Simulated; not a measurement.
# Ge (Fd-3m, 2 atoms in the cell): pressure against volume, fitted and tested on a withheld row

System: Ge (Fd-3m, 2 atoms in the cell), 2 Ge in the cell. From the study “Ge (Fd-3m, 2 atoms in the cell): zone-centre modes under pressure”.

Method: DFT PBEsol, scalar-relativistic, plane waves, PAW; PAW set soft_1. Settings shared by all rows: cutoff 420 eV, Gaussian occupations. At volume ratio 1.04 and 1.06 the gap on the mesh is under 0.05 eV, where mesh and smearing no longer suit, so these members are left out. The PAW files were made for PBE; the program adapts parts of them to the functional of the run, but their partial waves stay those of PBE, an approximation that was not tested in this session. Only the zone centre was solved, so an instability at another wavevector cannot show here. The k mesh is shifted off Γ, so the gap on the mesh misses a band edge that lies there.

Each row is one cell with its response, relaxed at fixed volume as far as symmetry leaves anything free; energies are extrapolated to zero smearing, and E0 is that at rest; members with a gap under 0.05 eV are left out; shape and atoms are relaxed in each cell where symmetry leaves them free; all runs use 12×12×12 k points and Gaussian smearing of 0.015 eV.

Computed values, one withheld:

```tsv
volume (Å³/atom)	pressure (GPa)
20.567	?
21.024	6.87
21.481	4.85
21.938	3.04
22.395	1.43
22.624	0.69
22.852	0.00
23.309	-1.28
```

Fit the rows given and predict the pressure at volume = 20.567 Å³/atom.

**Law.** The bulk modulus is B = −dP/d ln V, and it changes with volume, so the pressure is fitted as a parabola in u = ln(V/22.395). In symbols, P = c0 + c1 u + c2 u², with pressure in GPa.

**Fit.** Least squares on 7 rows gives c0 = 1.4287, c1 = -74.7393 and c2 = 179.335.

```tsv
volume (Å³/atom)	u	computed	fit	computed − fit
21.024	-0.063173	6.87	6.866	0.004
21.481	-0.041669	4.85	4.854	-0.004
21.938	-0.020617	3.04	3.046	-0.006
22.395	0	1.43	1.429	0.001
22.624	0.010174	0.69	0.687	0.003
22.852	0.020201	0.00	-0.008	0.008
23.309	0.040002	-1.28	-1.274	-0.006
```

At V = 22.395, where u = 0, the slope gives B = −dP/d ln V = 74.7 GPa. The fit crosses zero pressure at u = 0.0201, V = 22.85 Å³/atom.

**Prediction.** At volume = 20.567 Å³/atom, u = -0.08515, so the law predicts 9.093 GPa. The computed value is 9.15 GPa, 0.057 above the prediction (0.6 % of it). The row lies beyond the fitted rows, so this is an extrapolation. The miss is 11 times the rms residual of the fit, 0.005.

Wall times in the study that this comes from, which may hold more runs than are used here (PBEsol, Ge, 2 atoms, cutoff 420 eV), all on 4 threads of Arm Neoverse N1, shared host:

| run | k-mesh | runs | wall time |
| --- | --- | --- | --- |
| cell relaxation | 14×14×14 | 1 | 9.9 s |
| cell relaxation | 12×12×12 | 8 | 8.4 to 13 s each |
| DFPT phonons | 12×12×12 | 8 | 32 to 36 s each |

[Logs are printed without paths, hosts, clocks, repeated set-up lines and the standing remarks that a program may print on its own settings, such as how far it seeks lower states.]

[Hosts, paths, dates, database ids (printed as entryN), source tags and the programs' standing remarks are cut or masked in the printed files.]
